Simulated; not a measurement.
## V3Si (Pm-3n): electron–phonon coupling and resistivity

Wanted: the electron–phonon coupling λ, α²F(ω) and the phonon-limited resistivity of V3Si (Pm-3n), on meshes from cheap to dear.

Method: DFT PBE, scalar-relativistic, plane waves, PAW.

In doubt: the program doubts the meshes or the phonons of the coupling sums (step 3), which bears on λ, Tc and transport values.

**1. The starting structure**

The structure is cubic, space group Pm-3n (No. 223). The conventional cell has a = 4.732 Å, b = 4.732 Å, c = 4.732 Å, α = 90.00°, β = 90.00°, γ = 90.00°. Nearest to V lie 2 V at 2.37 Å and 4 Si at 2.65 Å. Si has 12 V at 2.65 Å nearest. Farther neighbours are not listed.

**2. Relaxing cell and atoms**

Lattice constant and positions set the bands and the force constants, so the cell is relaxed first.

Contents of input.yaml:

```yaml
crystal:
  lattice:
    - [4.732, 0.0, 0.0]
    - [0.0, 4.732, 0.0]
    - [0.0, 0.0, 4.732]
  atoms:
    - { symbol: V, position: [0.25, 0.0, 0.5] }
    - { symbol: V, position: [0.5, 0.75, 0.0] }
    - { symbol: V, position: [0.75, 0.0, 0.5] }
    - { symbol: V, position: [0.5, 0.25, 0.0] }
    - { symbol: V, position: [0.0, 0.5, 0.75] }
    - { symbol: V, position: [0.0, 0.5, 0.25] }
    - { symbol: Si, position: [0.0, 0.0, 0.0] }
    - { symbol: Si, position: [0.5, 0.5, 0.5] }
kpoints:
  mp_grid: { grid: [6, 6, 6] }
hamiltonian:
  xc: pbe
scf:
  occupations: { method: gaussian, width: 0.1 }
output:
  forces: true
  stress: true
  eigenvalues: true
relax:
  adjacent_minimum: "off"
  f_tol: 0.005
  max_steps: 80
  cell: { stress_tol: 0.05 }
```

On the command line:

```bash
> dft run input.yaml --threads 16 --pin off --max-ram 61440MiB --backend cuda --events-out ev --progress --plain --runs-dir out --max-vram 78GiB
```

Numbers of over 12 decimals in the logs are rounded to 6 here.

The program printed:

```text
Engine: dft, aarch64-unknown-linux-gnu
Pseudopotentials: kind: paw
Pseudopotential: V, paw, valence charge 13, recommended cutoff 420 eV (normal), V.paw
Pseudopotential: Si, paw, valence charge 4, recommended cutoff 420 eV (normal), Si.paw
Functional definition: PBE
  parameter kappa = 0.804
  parameter beta = 0.066725
  exchange = pbe_x(kappa = kappa, mu = beta*pi^2/3)
  correlation = pbe_c(beta = beta)
[...]
Crystal: 8 atoms, lattice volume = 105.958 Å³
Basis set: ecut = 420 eV, 2103 PW (Γ), exchange–correlation on 64×64×64 points (8 copies of the dense FFT grid, shifted against one another)
Bands: 52, of which v1, the nominal top of the filled ones, is band 43 counted from 1 (42 counted from 0)
Symmetry: 48 space group operations
Space group: Pm-3n (ITA 223), of the structure as read, at distance tolerance 4.7e-5 Å
k-points: 20 of 216
Non-local potential: V, projectors of the file, l = 0: 3, l = 1: 2, l = 2: 3, l = 3: 1
Non-local potential: Si, projectors of the file, l = 0: 2, l = 1: 2, l = 2: 2
PAW form: soft (Blöchl's): semilocal exchange-correlation on the pseudo side does not see the compensation charge
PAW one-centre angular grid: V, 590 points (default); XC on 64 Gauss nodes
PAW one-centre angular grid: Si, 110 points (default); XC on 64 Gauss nodes
Initial density: superposition of atomic densities (neutral atoms: chi_scale 0, normalization atom), corrected by the library's trained network
Initial wavefunctions: pseudopotential atomic-orbital guess
[...]
Functional: x = pbe(κ = 0.804, μ = 0.219515), c = pbe(β = 0.066725)
SCF iter   1: F=—  HF=-18749.821664 eV  |F-HF|=—  |Δ(HF+E_count)|=         —  Δρ=5.75e-3  dr2=1.86e-2  ethr=1.77e-3  ⟨swp⟩=5.7  Hψ=3734  notcnv=0
preconditioner: auto → Kerker (q_TF=auto, 2.635 Å⁻¹)  [metal: Δε(μ)=0.013 eV  Ē_g=4.022 eV  σ=0.100 eV  W_gap=0.07  n_scr=26 (ndim 8)  ℏωp=22.2 eV  f_vac=0.000  D(μ)=15.83/eV (n_scr^D=250)]
SCF iter   2: F=—  HF=-18749.815837 eV  |F-HF|=—  |Δ(HF+E_count)|=   5.83e-3  Δρ=2.47e-3  dr2=4.47e-3  ethr=2.17e-5  ⟨swp⟩=1.9  Hψ=1427  notcnv=0
[...]
SCF iter   6: F=-18749.816039 eV  HF=-18749.816039 eV  |F-HF|=2.05e-8  |Δ(HF+E_count)|=   5.36e-8  Δρ=6.73e-6  dr2=3.76e-8  ethr=1.16e-10  ⟨swp⟩=6.5  Hψ=5054  notcnv=0
SCF 1 converged in 6 iterations: F = -18749.816039 eV  dr2 = 3.76e-8
  greatest PAW one-centre occupation: 1.000 electrons in one spin orbital (limit 2), on the V atom at site 5 (counted from 0), in its partial waves of l = 0
relax step   1: F+E_penalty+E_count = -18749.81603941 eV  Δ(F+E_penalty+E_count) = +0.000e0 eV  max|allowed force component| = 2.197e-17 eV/Å  Δτ_max = 0.0000 Å  P = -3.674 GPa  Ω = 105.958 Å³  (6 SCF iters, dr2 threshold 1.00e-7 eV, accepted)
[...]
Crystal: 8 atoms, lattice volume = 103.769 Å³
Basis set: ecut = 420 eV, 2007 PW (Γ), exchange–correlation on 64×64×64 points (8 copies of the dense FFT grid, shifted against one another)
[...]
iter 1 solved again at ethr=1.66e-6 eV; its pass at ethr=3.10e-3 eV (dr2=1.43e-3 eV) is discarded
SCF iter   1: F=—  HF=-18749.840353 eV  |F-HF|=—  |Δ(HF+E_count)|=         —  Δρ=1.22e-3  dr2=1.49e-3  ethr=1.66e-6  ⟨swp⟩=1.2  Hψ=4932  notcnv=0
preconditioner: auto → Kerker (q_TF=auto, 2.644 Å⁻¹)  [metal: Δε(μ)=0.003 eV  Ē_g=4.093 eV  σ=0.100 eV  W_gap=0.02  n_scr=26 (ndim 8)  ℏωp=22.5 eV  f_vac=0.000  D(μ)=15.85/eV (n_scr^D=250)]
SCF iter   2: F=—  HF=-18749.840722 eV  |F-HF|=—  |Δ(HF+E_count)|=   3.69e-4  Δρ=4.81e-4  dr2=1.54e-4  ethr=1.66e-6  ⟨swp⟩=2.0  Hψ=1412  notcnv=0
[...]
SCF iter   6: F=-18749.841549 eV  HF=-18749.841549 eV  |F-HF|=6.57e-9  |Δ(HF+E_count)|=   1.31e-8  Δρ=3.13e-6  dr2=7.32e-9  ethr=1.59e-10  ⟨swp⟩=1.9  Hψ=2883  notcnv=0
SCF 2 converged in 6 iterations: F = -18749.841549 eV  dr2 = 7.32e-9
relax step   2: F+E_penalty+E_count = -18749.84154885 eV  Δ(F+E_penalty+E_count) = -2.551e-2 eV  max|allowed force component| = 4.178e-17 eV/Å  Δτ_max = 0.0000 Å  P = +0.173 GPa  Ω = 103.769 Å³  energy of the carried Pulay correction = +1.137e-3 eV  (6 SCF iters, dr2 threshold 8.00e-7 eV, accepted)
[...]
Crystal: 8 atoms, lattice volume = 103.866 Å³
[...]
iter 1 solved again at ethr=1.68e-9 eV; its pass at ethr=3.10e-3 eV (dr2=1.44e-6 eV) is discarded
[...]
SCF 3 converged in 6 iterations: F = -18749.841549 eV  dr2 = 7.97e-12
[...]
relax step   3: F+E_penalty+E_count = -18749.84154877 eV  Δ(F+E_penalty+E_count) = +7.732e-8 eV  max|allowed force component| = 2.284e-17 eV/Å  Δτ_max = 0.0000 Å  P = -0.005 GPa  Ω = 103.866 Å³  energy of the carried Pulay correction = +1.087e-3 eV  (6 SCF iters, dr2 threshold 7.49e-8 eV, accepted)
[...]
SCF 4 converged in 6 iterations: F = -18749.840486 eV  dr2 = 1.67e-12
[...]
relax step   4: F+E_penalty+E_count = -18749.84048610 eV  Δ(F+E_penalty+E_count) = +1.063e-3 eV  max|allowed force component| = 2.168e-17 eV/Å  Δτ_max = 0.0000 Å  P = -0.006 GPa  Ω = 103.866 Å³  stress off target by 6.02e-3 GPa  SCF on the basis re-selected at this cell (its energy is not comparable with the rows above)  (6 SCF iters)
[...]
SCF converged after 6 iterations
Free energy (F): -18749.840486 eV
Harris-Foulkes:  -18749.840486 eV  (|F-HF|=0.00e0)
Internal energy: -18749.760864 eV  (E = F + TS)
E sigma→0 (E₀):  -18749.800675 eV
Entropy (-TS):   -0.079622 eV (-9.953 meV/atom)
Fermi energy:    15.800711 eV
--- Per-component energies (eV) ---
  E_band       = -852.792548
  E_kinetic    = 2111.581378
  E_local      = -6203.352773  (includes V_loc(G=0)·N_el)
  E_nonlocal   = -223.173769
  E_hartree    = 2875.647300
  E_xc         = -898.923363
  E_vxc        = -1093.781607  (∫ρ·V_xc dr)
  E_paw        = -7704.278474  (= ΣΔE_a)
  E_vpaw       = -1195.361785  (= ΣTr[D̂ρ^β])
  E_aug_tail   = 0.001490  (compensation charges beyond the density's cutoff)
  E_ewald      = -8707.262653
  E_smearing   = -0.079622  (= −TS)
  E_closure    = -0.000000  (closes the sum)
  Σ components = -18749.840486   (vs F -18749.840486, Δ=0.00e0)
--- Forces (eV/Å), atoms counted from 1 ---
  atom   1  V     -0.00000000     0.00000000    -0.00000000
  atom   2  V      0.00000000    -0.00000000    -0.00000000
  atom   3  V      0.00000000    -0.00000000     0.00000000
  atom   4  V      0.00000000     0.00000000     0.00000000
  atom   5  V     -0.00000000    -0.00000000    -0.00000000
  atom   6  V      0.00000000     0.00000000     0.00000000
  atom   7  Si     0.00000000    -0.00000000    -0.00000000
  atom   8  Si    -0.00000000     0.00000000    -0.00000000
  max |Σ_I F_I| component: 2.31e-18 eV/Å
--- Stress (GPa, compression-positive) ---
       -0.006021      -0.000000      -0.000000
       -0.000000      -0.006021      -0.000000
       -0.000000      -0.000000      -0.006021
  P = ⅓ Tr σ = -0.0060 GPa (-0.060 kbar)
--- Band table (eV; the first three rows and the last of 20) ---
  k-point 0: bands = [... 39 lower, 15.2061, 15.2061, 15.2061, 15.7851, 15.7851, 17.8128, 17.8128, 17.8128, ... 5 higher]
  k-point 1: bands = [... 39 lower, 15.2067, 15.2381, 15.2381, 15.8136, 15.8561, 17.4879, 17.7248, 17.7248, ... 5 higher]
  k-point 2: bands = [... 39 lower, 15.1585, 15.1585, 15.1890, 15.7293, 15.7562, 16.8216, 17.6257, 17.6257, ... 5 higher]
  k-point 19: bands = [... 39 lower, 15.7504, 15.7504, 15.7504, 15.8537, 15.8537, 15.8537, 15.8537, 15.8537, ... 5 higher]
--- Relaxed structure (3 steps of the walk, 3 accepted, 1 SCFs on fresh bases) ---
  F+E_penalty+E_count = -18749.84048610 eV   max|allowed force component| = 2.168e-17 eV/Å   (the final SCF, on the basis selected at the relaxed cell)
  cell:  # Å, volume = 103.8658 Å³
    - [4.700646, 0, 0]
    - [0, 4.700646, 0]
    - [0, 0, 4.700646]
  atoms:
    - { symbol: V, position: [0.25, 0, 0.5] }
    - { symbol: V, position: [0.5, 0.750000, 0] }
    - { symbol: V, position: [0.750000, 0, 0.5] }
    - { symbol: V, position: [0.5, 0.25, 0] }
    - { symbol: V, position: [0, 0.5, 0.750000] }
    - { symbol: V, position: [0, 0.5, 0.25] }
    - { symbol: Si, position: [0, 0, 0] }
    - { symbol: Si, position: [0.5, 0.5, 0.5] }
```

The job ended after 2.9 s (1 × NVIDIA GB200 with 16 threads of Arm Neoverse V2, shared host; peak memory 1.1 GiB; 4.8 s of CPU time).

This run has no spin polarisation, although V can carry a moment.

Step by step:

```tsv
step	energy less that of the first step (eV)	largest force component (eV/Å)	pressure (GPa)	volume (Å³)
1	0.0000	0.0000	-3.67	105.96
2	-0.0255	0.0000	0.17	103.77
3	-0.0255	0.0000	-0.01	103.87
4	-0.0244	0.0000	-0.01	103.87
```

The log counts 1 steps on a newly chosen plane-wave basis, not all of them marked here; energy and pressure can jump at such steps.

The run keeps the 48 symmetry operations that it works with, so distortions that break them were not tested.

```tsv
conventional cell, symmetrised	before	after	change
a (Å)	4.732	4.701	-0.7 %
b (Å)	4.732	4.701	-0.7 %
c (Å)	4.732	4.701	-0.7 %
volume (Å³/atom)	13.24	12.98	-2.0 %
```

Numbers from this step:

* pressure: -0.006021 GPa
* volume per atom: 12.98 Å³/atom
* metallic on mesh: yes
* gap on the k-mesh: 0 eV

The largest force is now zero by symmetry and the largest stress component 0.0060 GPa, small enough for phonons.

**3. Resistivity: q 2×2×2, k 6×6×6, scattering 8×8×8**

Phonons, couplings and the Boltzmann equation in one run.

Contents of input.yaml:

```yaml
crystal:
  lattice:
    - [4.7006459532, 0.0, 0.0]
    - [0.0, 4.7006459532, 0.0]
    - [0.0, 0.0, 4.7006459532]
  atoms:
    - { symbol: V, position: [0.25, 0.0, 0.5] }
    - { symbol: V, position: [0.5, 0.75, 0.0] }
    - { symbol: V, position: [0.75, 0.0, 0.5] }
    - { symbol: V, position: [0.5, 0.25, 0.0] }
    - { symbol: V, position: [0.0, 0.5, 0.75] }
    - { symbol: V, position: [0.0, 0.5, 0.25] }
    - { symbol: Si, position: [0.0, 0.0, 0.0] }
    - { symbol: Si, position: [0.5, 0.5, 0.5] }
kpoints:
  mp_grid: { grid: [6, 6, 6] }
hamiltonian:
  xc: pbe
scf:
  occupations: { method: methfessel_paxton, width: 0.2 }
output:
  eigenvalues: true
phonons:
  method: dfpt
  qmesh: [2, 2, 2]
  temperatures: { t_max: 1000, t_step: 50 }
  qpath:
    path:
      - [[0.0, 0.0, 0.0], [0.0, 0.5, 0.0], [0.5, 0.5, 0.0], [0.0, 0.0, 0.0], [0.5, 0.5, 0.5], [0.0, 0.5, 0.0]]
      - [[0.5, 0.5, 0.5], [0.5, 0.5, 0.0]]
    npoints: 6
  electrical_resistivity:
    mesh: [8, 8, 8]
    temperatures: [20.0, 50.0, 80.0, 100.0, 150.0, 200.0, 273.0, 300.0, 400.0, 500.0, 600.0, 800.0]
  superconductivity: { mesh: [8, 8, 8] }
```

The program printed:

```text
Warning: phonons: the dynamical matrix that this run interpolates holds no multipole term above the dipole-dipole one, and a site of this crystal is no centre of inversion, so its interpolated transverse optical and acoustic branches and sound speeds can stay off near Gamma, and the density of states and the thermodynamics with them. What a run solves at a wave vector of phonons.qpoints, Gamma apart, where the deck admits one, is free of this, and under fd what a larger phonons.supercell samples
[...]
Crystal: 8 atoms, lattice volume = 103.866 Å³
Basis set: ecut = 420 eV, 2007 PW (Γ), exchange–correlation on 64×64×64 points (8 copies of the dense FFT grid, shifted against one another)
Bands: 52, of which v1, the nominal top of the filled ones, is band 43 counted from 1 (42 counted from 0)
Symmetry: 48 space group operations
k-points: 20 of 216
[...]
SCF iter   1: F=—  HF=-18749.825774 eV  |F-HF|=—  |Δ(HF+E_count)|=         —  Δρ=5.97e-3  dr2=1.90e-2  ethr=1.77e-3  ⟨swp⟩=5.4  Hψ=3608  notcnv=0
[...]
SCF iter   2: F=—  HF=-18749.819461 eV  |F-HF|=—  |Δ(HF+E_count)|=   6.31e-3  S|Δr|=    0.00e0  Δρ=2.57e-3  dr2=4.52e-3  ethr=2.21e-5  ⟨swp⟩=1.9  Hψ=1417  notcnv=0
[...]
SCF iter   9: F=-18749.818884 eV  HF=-18749.818884 eV  |F-HF|=3.64e-12  |Δ(HF+E_count)|=  7.28e-12  S|Δr|=    0.00e0  Δρ=2.33e-8  dr2=4.53e-13  ethr=1.00e-12  ⟨swp⟩=6.3  Hψ=6192  notcnv=0
SCF 1 converged in 9 iterations: F = -18749.818884 eV  dr2 = 4.53e-13
[...]
SCF iter   1: F=—  HF=-18749.818245 eV  |F-HF|=—  |Δ(HF+E_count)|=         —  Δρ=2.24e-7  dr2=3.14e-11  ethr=3.33e-7  ⟨swp⟩=3.8  Hψ=6199  notcnv=0
eigensolver tolerance schedule: the retry pair's looser diagonalisation over-reported the residual by 9121588.36 of it (diagonalisation noise at an unbounded share of the residual, at the tolerance the schedule requests for it); recorded, not acted on — ethr = c·dr2/N_el stays at c = 1.0e-1
[...]
SCF iter   2: F=—  HF=-18749.818884 eV  |F-HF|=—  |Δ(HF+E_count)|=   6.39e-4  S|Δr|=    0.00e0  Δρ=1.20e-7  dr2=9.85e-12  ethr=1.00e-12  ⟨swp⟩=3.9  Hψ=5874  notcnv=0
SCF iter   3: F=-18749.818884 eV  HF=-18749.818884 eV  |F-HF|=3.64e-12  |Δ(HF+E_count)|=    0.00e0  S|Δr|=    0.00e0  Δρ=6.84e-8  dr2=2.81e-12  ethr=1.00e-12  ⟨swp⟩=1.9  Hψ=2288  notcnv=0
SCF 2 converged in 3 iterations: F = -18749.818884 eV  dr2 = 2.81e-12
[...]
SCF 3 converged in 9 iterations: F = -18749.818884 eV  dr2 = 4.65e-13
[...]
SCF converged after 9 iterations
[...]
mean free path at 50 K (of a tensor a third of its trace): 21.0 nm by what each carries, 13.9 by the Fermi surface alone
  Hall coefficient in a weak field at 50 K (a third of the trace): 1.888e-10 m³/C (as a tensor it moves by 12.5 % between the two finest meshes); by each state's relaxation time: 2.000e-10 m³/C; by a constant relaxation time: 9.693e-11 m³/C
[...]
the resistivity times a path that all electrons share, by the Fermi surface of the deck's mesh alone (a third of the trace): 7.978e-16 Ω·m²
  not converged in the mesh (λ; λ_tr; the resistivity at 20 K by 60.28 %; the resistivity at 50 K by 19.42 %; the resistivity at 80 K by 11.86 %; the resistivity at 100 K by 9.47 %; the resistivity at 150 K by 5.91 %; the resistivity at 200 K by 2.75 %; the resistivity at 273 K by 2.37 %; the resistivity at 300 K by 3.85 %; the resistivity at 400 K by 8.25 %; the resistivity at 500 K by 10.79 %; the resistivity at 60 [...]
  vibrations of 8 cells: unjudged by the run; compare a larger repeat
  the changes of the potential over all sites missed a rigid shift's by 0.00 % (the site terms' by 0.00 %)
  at the force constants' own smearing the fine mesh and the k-points of their solves give squared frequencies that differ by 42.8 % of the larger at the most, at (0, 0, 0)
--- Superconductivity: potentials and phonons of a 2×2×2 supercell ---
           mesh         λ    ħω_log (meV)  μ* declared at (meV)
          8×8×8    2.3649          19.125               22.000
          4×4×4    1.2484          20.042               22.228
  λ by the species' shares of the modes' patterns: V 2.1114, Si 0.2535
  with the Fermi level up to 42.7 meV (the hardest mode) off, states and modes as they are: density of states 7.0493 to 12.6777 /eV of one spin and cell, λ 1.7119 to 3.6497
  transition temperature on the deck's mesh (K), isotropic and anisotropic, restricted to the Fermi surface (FSR) and over the full bandwidth (FBW), and the last with the density of states resolved in a narrower window:
        μ*   McMillan   Allen–Dynes      iso. FSR      iso. FBW    aniso. FSR    aniso. FBW  narrow window
      0.08     36.804        45.690        46.384        41.679        46.758        43.711         44.629
      0.10     35.446        43.312        43.827        39.445        44.219        41.493         42.264
      0.12     34.077        41.053        41.327        37.228        41.739        39.287         39.935
      0.13     33.389        39.963        40.099        36.127        40.521        38.189         38.785
      0.14     32.698        38.895        38.887        35.032        39.319        37.096         37.646
      0.16     31.310        36.823        36.509        32.858        36.963        34.924         35.398
      0.20     28.512        32.884        31.948        28.592        32.446        30.645         31.036
  isotope coefficients −∂ln Tc/∂ln M under μ* = 0.13, the force constants as they are, of the isotropic transitions restricted to the Fermi surface and over the full bandwidth: V 0.445 and 0.435, Si 0.029 and 0.028
  gaps at the Fermi level over the full bandwidth under μ* = 0.1, 10.373 K: 6.871 to 10.547 meV
[...]
not converged in the mesh (λ, the transition temperature): between neighbouring meshes, the two finest first, λ moves by 47.21 % and the anisotropic transition temperature over the full bandwidth at μ* = 0.13 by 21.61 %; converged means that the two finest part by at most 2.00 % and 5.00 %
  vibrations of 8 cells: unjudged by the run; compare a larger repeat
[...]
```

Elapsed: 65 s, on 1 × NVIDIA GB200 with 16 threads; peak memory 4.8 GiB; 7.5 min of CPU time.

This step gave:

| Property | Result |
| --- | --- |
| zero-point energy | 0.3291 eV/cell |
| share of imaginary modes in the plain interpolation between solved wavevectors | 0 |
| highest frequency, solved or plainly interpolated | 344.8 cm⁻¹ |
| Debye temperature (second moment) | 433 K |
| resistivity at 300 K | 178.9 μΩ cm |
| coupling constant λ | 2.365 |
| density of states at the Fermi level | 9.65 states/eV a spin and cell |
| log mean phonon energy ħω_log | 19.13 meV |
| transport coupling constant λ_tr | 2.355, 2.355, 2.355 (xx, yy, zz) |
| Drude plasma energy | 3.506, 3.506, 3.506 eV (xx, yy, zz) |
| resistivity times mean free path | 7.978, 7.978, 7.978 × 10⁻¹⁶ Ω m² (xx, yy, zz) |
| second-moment phonon energy ħω₂ | 22 meV |

Resistivity, by row:

```tsv
T (K)	ρ_xx (μΩ cm)	ρ_yy	ρ_zz	ρ by Ziman's lowest order, mean	ρ by relaxation times, mean	within 2 % of the coarser mesh
20	0.1475	0.1475	0.1475	0.2843	0.1822	no
50	5.724	5.724	5.724	8.1	6.029	no
80	22.31	22.31	22.31	26.65	23.04	no
100	36.51	36.51	36.51	41.29	37.53	no
150	73.96	73.96	73.96	79.23	75.66	no
200	110.5	110.5	110.5	116.6	112.9	no
273	161.1	161.1	161.1	169.2	164.3	no
300	178.9	178.9	178.9	188	182.4	no
400	240.6	240.6	240.6	255.1	245	no
500	296.3	296.3	296.3	318.9	301.6	no
600	346.9	346.9	346.9	380.1	353.1	no
800	436.9	436.9	436.9	496.3	445	no
```

The run reports squared frequencies that differ by up to 43 % between the solve mesh and the fine mesh. The program warns of modes at or below zero frequency in the interpolation and leaves them out of its thermodynamic sums. By its own test the run is not converged in the mesh. λ = 2.37 and 179 μΩ cm at 300 K. By the run's own test λ moves by 47 % between its two finest scattering meshes.

(Continued in part 2 of 2.)

[Logs are printed without paths, hosts, clocks, repeated set-up lines and the standing remarks that a program may print on its own settings, such as how far it seeks lower states.]

[Hosts, paths, dates, database ids (printed as entryN), source tags and the programs' standing remarks are cut or masked in the printed files.]
